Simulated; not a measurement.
# V_C (+2) in a 54-atom cell of SiC (F-43m)

One charge state (+2) of a vacancy in SiC (F-43m), run in a cell of 54 host atoms with 1 C taken out.

Main program and level: unnamed code; plane-wave PAW DFT, r2SCAN; relaxation and single points of a defect supercell at fixed charge in a uniform background.

### Step 1. Set-up

The cell holds 53 atoms: 27 Si and 26 C. Cell: a = 9.519 Å, b = 9.519 Å, c = 9.519 Å, α = 60.0°, β = 60.0°, γ = 60.0°. It derives from SiC (space group F-43m). Nearest the centre at fractional (0.417, 0.417, 0.417): Si27 at 1.94 Å, Si44 at 1.94 Å, Si28 at 1.94 Å, Si32 at 1.94 Å, C24 at 3.17 Å, C26 at 3.17 Å, C45 at 3.17 Å, C16 at 3.17 Å. The cell carries charge +2.

The host's dielectric constants go in as inputs: 7.06 for the electrons alone, 10.43 with the ions, computed on the host (DFPT, PBEsol, on the r2SCAN cell), and a cell off the functional's own equilibrium shifts the ionic part.

The relaxed host is scaled by +3.0 % along all axes; the dielectric constants are those of the unstrained host.

The cell's shortest repeat is 9.5 Å.

### Step 2. Relaxing the atoms, r2SCAN

Random displacements of about 0.05 Å break the site symmetry at the start, so that the relaxation can reach a distorted minimum if there is one. Forces are taken on a 2×2×2 shifted mesh. The cell holds 2 electrons fewer than the neutral one, with a uniform background that keeps it neutral on the whole.

Input file qp2.relax/input.yaml:

```yaml
crystal:
  lattice:
    - [0.0, 6.73093539, 6.73093539]
    - [6.73093539, 0.0, 6.73093539]
    - [6.73093539, 6.73093539, 0.0]
  atoms:
    - { symbol: Si, position: [0.0, 0.0, 0.0] }
    - { symbol: C, position: [0.08333333, 0.08333333, 0.08333333] }
    - { symbol: Si, position: [0.0, 0.0, 0.33333333] }
    - { symbol: C, position: [0.08333333, 0.08333333, 0.41666667] }
    - { symbol: Si, position: [0.0, 0.0, 0.66666667] }
    - { symbol: C, position: [0.08333333, 0.08333333, 0.75] }
    - { symbol: Si, position: [0.0, 0.33333333, 0.0] }
    - { symbol: C, position: [0.08333333, 0.41666667, 0.08333333] }
    - { symbol: Si, position: [0.0, 0.33333333, 0.33333333] }
    - { symbol: C, position: [0.08333333, 0.41666667, 0.41666667] }
    - { symbol: Si, position: [0.0, 0.33333333, 0.66666667] }
    - { symbol: C, position: [0.08333333, 0.41666667, 0.75] }
    - { symbol: Si, position: [0.0, 0.66666667, 0.0] }
    - { symbol: C, position: [0.08333333, 0.75, 0.08333333] }
    - { symbol: Si, position: [0.0, 0.66666667, 0.33333333] }
    - { symbol: C, position: [0.08333333, 0.75, 0.41666667] }
    - { symbol: Si, position: [0.0, 0.66666667, 0.66666667] }
    - { symbol: C, position: [0.08333333, 0.75, 0.75] }
    - { symbol: Si, position: [0.33333333, 0.0, 0.0] }
    - { symbol: C, position: [0.41666667, 0.08333333, 0.08333333] }
    - { symbol: Si, position: [0.33333333, 0.0, 0.33333333] }
    - { symbol: C, position: [0.41666667, 0.08333333, 0.41666667] }
    - { symbol: Si, position: [0.33333333, 0.0, 0.66666667] }
    - { symbol: C, position: [0.41666667, 0.08333333, 0.75] }
    - { symbol: Si, position: [0.33333333, 0.33333333, 0.0] }
    - { symbol: C, position: [0.41666667, 0.41666667, 0.08333333] }
    - { symbol: Si, position: [0.33333333, 0.33333333, 0.33333333] }
    - { symbol: Si, position: [0.33333333, 0.33333333, 0.66666667] }
    - { symbol: C, position: [0.41666667, 0.41666667, 0.75] }
    - { symbol: Si, position: [0.33333333, 0.66666667, 0.0] }
    - { symbol: C, position: [0.41666667, 0.75, 0.08333333] }
    - { symbol: Si, position: [0.33333333, 0.66666667, 0.33333333] }
    - { symbol: C, position: [0.41666667, 0.75, 0.41666667] }
    - { symbol: Si, position: [0.33333333, 0.66666667, 0.66666667] }
    - { symbol: C, position: [0.41666667, 0.75, 0.75] }
    - { symbol: Si, position: [0.66666667, 0.0, 0.0] }
    - { symbol: C, position: [0.75, 0.08333333, 0.08333333] }
    - { symbol: Si, position: [0.66666667, 0.0, 0.33333333] }
    - { symbol: C, position: [0.75, 0.08333333, 0.41666667] }
    - { symbol: Si, position: [0.66666667, 0.0, 0.66666667] }
    - { symbol: C, position: [0.75, 0.08333333, 0.75] }
    - { symbol: Si, position: [0.66666667, 0.33333333, 0.0] }
    - { symbol: C, position: [0.75, 0.41666667, 0.08333333] }
    - { symbol: Si, position: [0.66666667, 0.33333333, 0.33333333] }
    - { symbol: C, position: [0.75, 0.41666667, 0.41666667] }
    - { symbol: Si, position: [0.66666667, 0.33333333, 0.66666667] }
    - { symbol: C, position: [0.75, 0.41666667, 0.75] }
    - { symbol: Si, position: [0.66666667, 0.66666667, 0.0] }
    - { symbol: C, position: [0.75, 0.75, 0.08333333] }
    - { symbol: Si, position: [0.66666667, 0.66666667, 0.33333333] }
    - { symbol: C, position: [0.75, 0.75, 0.41666667] }
    - { symbol: Si, position: [0.66666667, 0.66666667, 0.66666667] }
    - { symbol: C, position: [0.75, 0.75, 0.75] }
  host:
    repeats: [3, 3, 3]
    atoms:
      - { symbol: Si, position: [0.0, 0.0, 0.0] }
      - { symbol: C, position: [0.25, 0.25, 0.25] }
total_charge: 2
basis:
  ecutwfc: 500
  xc_grid: 2
hamiltonian:
  xc: r2scan
  pseudopotentials: { kind: paw, paw: { folder: soft_1 } }
kpoints:
  mp_grid: { grid: [2, 2, 2], shift: [0.5, 0.5, 0.5] }
scf:
  occupations: { method: fixed }
  max_iter: 60
output:
  forces: true
  charged_corrections:
    epsilon: 7.06
    static_epsilon: 10.43
    defect_position: [0.416667, 0.416667, 0.416667]
relax:
  f_tol: 0.02
  max_steps: 80
  random_displacement: { amplitude: 0.05, seed: 5755 }
checkpoint:
  write: "../qp2.relax.run"
  compress: false
  write_wavefunctions: true
  write_every: 100000
```

Run with:

```console
dft run input.yaml --threads 4 --pin off --max-ram 7536MiB --backend cpu --events-out ev --progress --plain --runs-dir out
```

Numbers of over 12 decimals in the logs are rounded to 6 here.

The program printed:

```text
[... repeated set-up lines and file paths are left out, and long positions are rounded to six places ...]
Engine: dft, aarch64-unknown-linux-gnu
Pseudopotentials: kind: paw
Pseudopotential: Si, paw, valence charge 4, recommended cutoff 500 eV (meta_gga), soft_1/Si.paw
Pseudopotential: C, paw, valence charge 4, recommended cutoff 500 eV (meta_gga), soft_1/C.paw
Functional definition: r2SCAN
  parameter k0 = 0.174
  parameter k1 = 0.065
  parameter a1 = 4.9479
  exchange = r2scan_x(k0 = k0, k1 = k1, a1 = a1)
  correlation = r2scan_c
Crystal: 53 atoms, lattice volume = 609.897 Å³
Basis set: ecut = 500 eV, 15473 PW (Γ), exchange–correlation on 144×144×144 points (8 copies of the dense FFT grid, shifted against one another)
Bands: 158, of which v1, the nominal top of the filled ones, is band 105 counted from 1 (104 counted from 0)
Symmetry: 1 space group operations
k-points: 4 of 8 (time reversal used)
Non-local potential: Si, projectors of the file, l = 0: 2, l = 1: 2, l = 2: 1
Non-local potential: C, projectors of the file, l = 0: 2, l = 1: 2, l = 2: 1
PAW form: soft (Blöchl's): semilocal exchange-correlation on the pseudo side does not see the compensation charge
PAW frozen core: Si, regenerated for the run's functional (the file was generated under x = pbe(κ = 0.804, μ = 0.219515), c = pbe(β = 0.066725))
PAW frozen core: C, regenerated for the run's functional (the file was generated under x = pbe(κ = 0.804, μ = 0.219515), c = pbe(β = 0.066725))
PAW one-centre angular grid: Si, 302 points (default); XC on 160 Gauss nodes
PAW one-centre angular grid: C, 302 points (default); XC on 219 of its mesh's 2255 points in the sphere
Initial density: superposition of atomic densities (chi_scale 0.1, normalization cell, long waves kept (reshape's long-wave potential 0.09 eV rms))
Initial wavefunctions: pseudopotential atomic-orbital guess
Functional: x = r2scan, c = r2scan; τ floored in thin density (d = 2e-4 eV/Å³)
SCF iter   1: F=—  HF=-23853.282564 eV  |F-HF|=—  |Δ(HF+E_count)|=         —  Δρ=1.21e-1  dr2=1.23e2  dr2_τ=1.14e1  ethr=3.10e-3  ⟨swp⟩=4.2  Hψ=2198  notcnv=0  defer=202
preconditioner: auto → Resta (q_TF=auto, 2.284 Å⁻¹)  ε∞=4.0  [insulator: Δε(μ)=2.593 eV  Ē_g=12.630 eV  n_scr=112 (ndim 8)  ℏωp=21.8 eV  f_vac=0.000  ε∞_Penn≈4.0]
SCF iter   2: F=—  HF=-23822.821607 eV  |F-HF|=—  |Δ(HF+E_count)|=    3.05e1  Δρ=4.37e-2  dr2=1.08e1  dr2_τ=1.49e0  ethr=3.10e-3  ⟨swp⟩=5.0  Hψ=1435  notcnv=0  defer=200
SCF iter   3: F=—  HF=-23823.760285 eV  |F-HF|=—  |Δ(HF+E_count)|=   9.39e-1  Δρ=1.84e-2  dr2=1.41e0  dr2_τ=4.19e-2  ethr=3.10e-3  ⟨swp⟩=3.5  Hψ=930  notcnv=0  defer=203
SCF iter   4: F=—  HF=-23824.018915 eV  |F-HF|=—  |Δ(HF+E_count)|=   2.59e-1  Δρ=1.71e-3  dr2=1.86e-2  dr2_τ=1.62e-3  ethr=6.70e-4  ⟨swp⟩=3.0  Hψ=981  notcnv=0  defer=203
SCF iter   5: F=—  HF=-23824.020833 eV  |F-HF|=—  |Δ(HF+E_count)|=   1.92e-3  Δρ=4.95e-4  dr2=1.69e-3  dr2_τ=1.20e-4  ethr=8.88e-6  ⟨swp⟩=3.0  Hψ=770  notcnv=0  defer=204
SCF iter   6: F=—  HF=-23824.021036 eV  |F-HF|=—  |Δ(HF+E_count)|=   2.03e-4  Δρ=1.43e-4  dr2=1.39e-4  dr2_τ=1.37e-5  ethr=8.06e-7  ⟨swp⟩=2.0  Hψ=900  notcnv=0  defer=204
SCF iter   7: F=—  HF=-23824.021044 eV  |F-HF|=—  |Δ(HF+E_count)|=   7.77e-6  Δρ=4.99e-5  dr2=1.73e-5  dr2_τ=1.75e-6  ethr=6.63e-8  ⟨swp⟩=2.0  Hψ=857  notcnv=0  defer=204
SCF iter   8: F=-23824.021044 eV  HF=-23824.021044 eV  |F-HF|=6.18e-9  |Δ(HF+E_count)|=   6.91e-7  Δρ=8.51e-6  dr2=4.91e-7  dr2_τ=4.23e-8  ethr=4.76e-9  ⟨swp⟩=4.0  Hψ=1867  notcnv=0
SCF 1 converged in 8 iterations: F = -23824.021044 eV  dr2 = 4.91e-7
  greatest PAW one-centre occupation: 0.657 electrons in one spin orbital (limit 2), on the C atom at site 25 (counted from 0), in its partial waves of l = 0
relax step   1: F+E_penalty+E_count = -23824.02104427 eV  Δ(F+E_penalty+E_count) = +0.000e0 eV  max|allowed force component| = 2.098e0 eV/Å  Δτ_max = 0.0000 Å  (8 SCF iters, dr2 threshold 1.00e-5 eV, accepted)
[... the SCF cycles and remarks between the steps are left out from here to the last step ...]
relax step   2: F+E_penalty+E_count = -23825.71160666 eV  Δ(F+E_penalty+E_count) = -1.691e0 eV  max|allowed force component| = 1.131e0 eV/Å  Δτ_max = 0.1951 Å  (6 SCF iters, dr2 threshold 1.00e-4 eV, accepted)
relax step   3: F+E_penalty+E_count = -23826.27657168 eV  Δ(F+E_penalty+E_count) = -5.650e-1 eV  max|allowed force component| = 9.528e-2 eV/Å  Δτ_max = 0.0655 Å  (5 SCF iters, dr2 threshold 7.99e-5 eV, accepted)
relax step   4: F+E_penalty+E_count = -23826.27839714 eV  Δ(F+E_penalty+E_count) = -1.825e-3 eV  max|allowed force component| = 2.543e-2 eV/Å  Δτ_max = 0.0143 Å  (5 SCF iters, dr2 threshold 5.67e-7 eV, accepted)
SCF iter   1: F=—  HF=-23826.278933 eV  |F-HF|=—  |Δ(HF+E_count)|=         —  Δρ=1.93e-4  dr2=3.60e-4  dr2_τ=1.48e-4  ethr=2.39e-6  ⟨swp⟩=5.0  Hψ=1266  notcnv=0  defer=203
SCF iter   2: F=—  HF=-23826.278970 eV  |F-HF|=—  |Δ(HF+E_count)|=   3.69e-5  Δρ=9.86e-5  dr2=6.58e-5  dr2_τ=5.51e-7  ethr=1.72e-7  ⟨swp⟩=2.2  Hψ=921  notcnv=0  defer=203
SCF iter   3: F=—  HF=-23826.278738 eV  |F-HF|=—  |Δ(HF+E_count)|=   2.32e-4  Δρ=2.11e-5  dr2=2.67e-6  dr2_τ=8.21e-8  ethr=3.13e-8  ⟨swp⟩=2.0  Hψ=754  notcnv=0  defer=194
SCF iter   4: F=—  HF=-23826.278739 eV  |F-HF|=—  |Δ(HF+E_count)|=   6.31e-7  Δρ=5.36e-6  dr2=2.04e-7  dr2_τ=2.30e-8  ethr=1.27e-9  ⟨swp⟩=2.0  Hψ=822  notcnv=0  defer=194
SCF iter   5: F=-23826.278739 eV  HF=-23826.278739 eV  |F-HF|=8.40e-9  |Δ(HF+E_count)|=   4.29e-8  Δρ=1.50e-6  dr2=1.49e-8  dr2_τ=1.27e-9  ethr=4.76e-11  ⟨swp⟩=5.0  Hψ=1936  notcnv=0
SCF 5 converged in 5 iterations: F = -23826.278739 eV  dr2 = 1.49e-8
relax step   5: F+E_penalty+E_count = -23826.27873894 eV  Δ(F+E_penalty+E_count) = -3.418e-4 eV  max|allowed force component| = 8.780e-3 eV/Å  Δτ_max = 0.0048 Å  (5 SCF iters, accepted)
NSCF: frozen V_eff on 4 k-points
the band table was solved once a step of the walk had ended and its energy, with any forces and stress, was formed, with the checks that follow a solve (3801 applications of the Hamiltonian). They found nothing against the state; [...]
iter 1 solved again at ethr=7.07e-12 eV; its pass at ethr=3.10e-3 eV (dr2=1.49e-8 eV) is discarded
SCF iter   1: F=—  HF=-23826.278739 eV  |F-HF|=—  |Δ(HF+E_count)|=         —  Δρ=1.50e-6  dr2=1.49e-8  dr2_τ=1.26e-9  ethr=7.07e-12  ⟨swp⟩=1.0  Hψ=1760  notcnv=0
SCF iter   2: F=-23826.278739 eV  HF=-23826.278739 eV  |F-HF|=4.73e-9  |Δ(HF+E_count)|=   7.46e-9  Δρ=9.08e-7  dr2=4.87e-9  dr2_τ=8.58e-11  ethr=7.07e-12  ⟨swp⟩=3.0  Hψ=1435  notcnv=0
SCF 6 converged in 2 iterations: F = -23826.278739 eV  dr2 = 4.87e-9
NSCF: frozen V_eff on 4 k-points
the band table was solved once a step of the walk had ended and its energy, with any forces and stress, was formed, with the checks that follow a solve (2429 applications of the Hamiltonian). They found nothing against the state; [...]
SCF converged after 2 iterations
Free energy (F): -23826.278739 eV
Harris-Foulkes:  -23826.278739 eV  (|F-HF|=4.73e-9)
Internal energy: -23826.278739 eV  (E = F + TS)
E sigma→0 (E₀):  -23826.278739 eV
Fermi energy:    7.916270 eV
--- Per-component energies (eV) ---
  E_band       = 454.976603
  E_kinetic    = 3361.569817
  E_local      = -2855.303636  (includes V_loc(G=0)·N_el)
  E_nonlocal   = 1137.407885
  E_hartree    = 963.461018
  E_xc         = -2624.720644
  E_vxc        = -3023.690908  (∫ρ·V_xc dr)
  E_paw        = -16624.456856  (= ΣΔE_a)
  E_vpaw       = -233.061483  (= ΣTr[D̂ρ^β])
  E_aug_tail   = 0.000408  (compensation charges beyond the density's cutoff)
  E_vtau       = 141.132649  (kinetic-family band-sum trace: ∫τ·v_τ [+ j·A + Jᵃ·Aᵃ] dr)
  E_ewald      = -7181.528915
  E_core_change = -2.707815  (= ΣΔE_core)
  E_smearing   = -0.000000  (= −TS)
  E_closure    = 0.000000  (closes the sum)
  E_deformation_potential = 32.687132  (in the stress; not in F)
  Σ components = -23826.278739   (vs F -23826.278739, Δ=0.00e0)
--- Forces (eV/Å), atoms counted from 1 ---
  atom   1  Si    -0.00139389    -0.00164009    -0.00246635
  atom   2  C      0.00010613     0.00016719    -0.00003291
  [... 7 atoms left out ...]
  atom  10  C     -0.00023933     0.00058442     0.00060588
  [... 1 atom left out ...]
  atom  12  C     -0.00050084     0.00048365     0.00021020
  [... 3 atoms left out ...]
  atom  16  C     -0.00074663     0.00080736    -0.00046106
  [... 7 atoms left out ...]
  atom  24  C      0.00031505    -0.00078319     0.00062824
  [... 1 atom left out ...]
  atom  26  C      0.00125789     0.00130034    -0.00101373
  atom  27  Si    -0.00525972    -0.00494503    -0.00421818
  atom  28  Si     0.00575726     0.00493694    -0.00472691
  atom  29  C     -0.00001589     0.00001923    -0.00062150
  [... 2 atoms left out ...]
  atom  32  Si     0.00606080    -0.00832867     0.00876894
  [... 11 atoms left out ...]
  atom  44  Si    -0.00806358     0.00696327     0.00784883
  [... 9 atoms left out ...]
  max |Σ_I F_I| component: 1.62e-3 eV/Å
--- Charged-cell corrections in eV (Makov–Payne, q = +2.000 e, ε = 10.430) ---
  F (periodic)     = -23826.278739  (uncorrected; the corrections below are reported, never added to it)
  E_corr1          = +0.940412  (monopole, q²α_M/2εL)
  F Makov-Payne    = -23825.338327  (F + E_corr1; no measured alignment; for a localised charge, not one spread in a band: unchecked)
  no potential alignment in this run, which stands beside a crystal: run the host's input off dft write-host-input, and read the two finished runs by dft place-levels (neither reads a slab, a wire or a sheet, whose cell leaves a vacuum)
--- Band table (eV) ---
  k-point 0: bands = ["-7.1869", "-6.1945", "-5.6269", "-5.6266", [... 150 left out ...] "16.1375", "16.1375", "16.1684", "16.2679"]
  k-point 1: bands = ["-6.8569", "-6.5129", "-6.1677", "-5.9178", [... 150 left out ...] "15.9718", "16.0544", "16.0789", "16.1576"]
  [... further k-points left out ...]
--- Relaxed structure (5 steps of the walk, 5 accepted, 0 SCFs on fresh bases) ---
  F+E_penalty+E_count = -23826.27873894 eV   max|allowed force component| = 8.780e-3 eV/Å
  atoms:
    - { symbol: Si, position: [-0.001289, -0.000178, 0.000137] }
    - { symbol: C, position: [0.082369, 0.083479, 0.083811] }
    [... 7 atoms left out ...]
    - { symbol: C, position: [0.081681, 0.417526, 0.417842] }
    [... 1 atom left out ...]
    - { symbol: C, position: [0.081616, 0.417478, 0.749882] }
    [... 3 atoms left out ...]
    - { symbol: C, position: [0.081618, 0.749553, 0.417806] }
    [... 7 atoms left out ...]
    - { symbol: C, position: [0.416363, 0.082722, 0.749892] }
    [... 1 atom left out ...]
    - { symbol: C, position: [0.416407, 0.417524, 0.083107] }
    - { symbol: Si, position: [0.324710, 0.325836, 0.326143] }
    - { symbol: Si, position: [0.324236, 0.325341, 0.691368] }
    - { symbol: C, position: [0.416436, 0.417555, 0.749658] }
    [... 2 atoms left out ...]
    - { symbol: Si, position: [0.324266, 0.690926, 0.325723] }
    [... 11 atoms left out ...]
    - { symbol: Si, position: [0.689816, 0.325392, 0.325707] }
    [... 9 atoms left out ...]
```

The job ended after 2.2 min (4 threads of Arm Neoverse V1, shared host; peak memory 2.8 GiB; 8.7 min of CPU time).

Step by step:

```tsv
step	energy less that of the first step (eV)	largest force component (eV/Å)
1	0.0000	2.0983
2	-1.6906	1.1307
3	-2.2555	0.0953
4	-2.2574	0.0254
5	-2.2577	0.0088
```

The atoms that moved most (Å, from the sites as typed, ahead of the random displacement, the mean shift of all atoms taken out):

```tsv
atom	dx	dy	dz	length
Si28	0.108	0.108	-0.110	0.188
Si44	-0.109	0.108	0.108	0.187
Si32	0.108	-0.109	0.108	0.187
Si27	-0.103	-0.103	-0.103	0.178
Si21	0.000	-0.019	0.000	0.019
Si25	0.000	0.000	-0.019	0.019
Si9	-0.019	0.000	0.000	0.019
Si50	-0.003	-0.004	0.018	0.018
```

The largest force component ends at 0.0088 eV/Å, within the tolerance of 0.02 eV/Å. The energy fell by 2.26 eV, counted from the randomly displaced start.

Neighbours of the ideal centre at the end:

```tsv
atom	distance (Å)
Si44	2.123
Si27	2.124
Si32	2.132
Si28	2.135
C45	3.166
C43	3.167
C39	3.168
C33	3.171
C31	3.172
C26	3.172
C29	3.173
C22	3.174
C24	3.175
C16	3.179
C10	3.179
C12	3.181
```

(Part 1 of 2 ends here.)

[Logs are printed without paths, hosts, clocks, repeated set-up lines and the standing remarks that a program may print on its own settings, such as how far it seeks lower states.]

[Hosts, paths, dates, database ids (printed as entryN), source tags and the programs' standing remarks are cut or masked in the printed files.]

[A defect's name tells the site on which it was built; relaxed atoms can leave that site.]

[For some hosts the program warned that the k-mesh of the response run may be too coarse for force constants and the static dielectric constant; such warnings are not shown here.]
